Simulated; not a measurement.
The system is EuCr2Sb2, space group I4/mmm.

Symmetry: I4/mmm, No. 139, tetragonal system. Conventional cell: a = 4.350 Å, b = 4.350 Å, c = 12.684 Å, α = 90.00°, β = 90.00°, γ = 90.00°. Nearest to Eu lie 8 Sb at 3.50 Å and 8 Cr at 3.85 Å. Nearest to Cr lie 4 Sb at 2.64 Å and 4 Cr at 3.08 Å and 4 Eu at 3.85 Å. Sb has 4 Cr at 2.64 Å and 1 Sb at 3.33 Å and 4 Eu at 3.50 Å nearest. Relaxed from a cell built as: invented: EuNi2As2 (I4/mmm) with Cr for Ni, Sb for As. Farther neighbours are not listed.

```cif
data_structure
_symmetry_space_group_name_H-M 'P 1'
_symmetry_Int_Tables_number 1
_cell_length_a 7.0486
_cell_length_b 7.0486
_cell_length_c 7.0486
_cell_angle_alpha 144.051
_cell_angle_beta 144.051
_cell_angle_gamma 51.750
_cell_volume 120.02
loop_
_atom_site_label
_atom_site_type_symbol
_atom_site_fract_x
_atom_site_fract_y
_atom_site_fract_z
_atom_site_occupancy
Eu1 Eu 0.00000 0.00000 0.00000 1
Cr2 Cr 0.75000 0.25000 0.50000 1
Cr3 Cr 0.25000 0.75000 0.50000 1
Sb4 Sb 0.63144 0.63144 0.00000 1
Sb5 Sb 0.36856 0.36856 0.00000 1
```

Computed with an electronic-structure code: PBE with U = 6 eV on Eu f; plane-wave spin-polarised DFT, collinear, default PAW files, self-consistent single point. Settings: cutoff 420 eV, 14×14×14 k-mesh, Fermi-Dirac occupations, smearing width 0.05 eV, search for lower states off, initial order ferro +++, supercell matrix ([1, 0, 0], [0, 1, 0], [0, 0, 1]), start orbitals atoms, starting moments 7 2.5 2.5 0 0 μB. The run is spin-polarised. Functional: PBE with U = 6 eV on Eu f. The program's own search for lower states was off in the run that this rests on. The 4f shell is half filled, so it carries no orbital moment to first order.

Q: Predict the site moment.

By Hund's rule a half-filled 4f shell holds seven parallel spins, so Eu carries about 7 μB. The site moments add up to 11.97 μB, near the cell's 12.64 μB; the rest lies between the atoms. Symmetry leaves 3 kinds of site among the 5 atoms, and equivalent atoms carry values of equal size. Of the site moment by atom, the largest in size is 6.98 μB, on Eu1.

Site moment by atom:

| atom | site moment (μB) |
| --- | --- |
| Eu1 | 6.98 |
| Cr2 | 2.59 |
| Cr3 | 2.59 |
| Sb4 | -0.10 |
| Sb5 | -0.10 |

The run (SCF, PBE+U, spin-polarised, EuCr2Sb2, 5 atoms, k-mesh 14×14×14, cutoff 420 eV) took 1.9 min on 2 threads of Arm Neoverse V2, shared host.

[Logs and program files are shortened in this print: banners, set-up blocks, solver, clock and traceback lines can be left out without a mark of their own.]

[Logs are printed without paths, hosts, clocks, repeated set-up lines and the standing remarks that a program may print on its own settings, such as how far it seeks lower states.]

[Hosts, paths, dates, database ids (printed as entryN), source tags and the programs' standing remarks are cut or masked in the printed files.]

[Where a cell is said to come from a database of computed structures, the database is the Materials Project.]
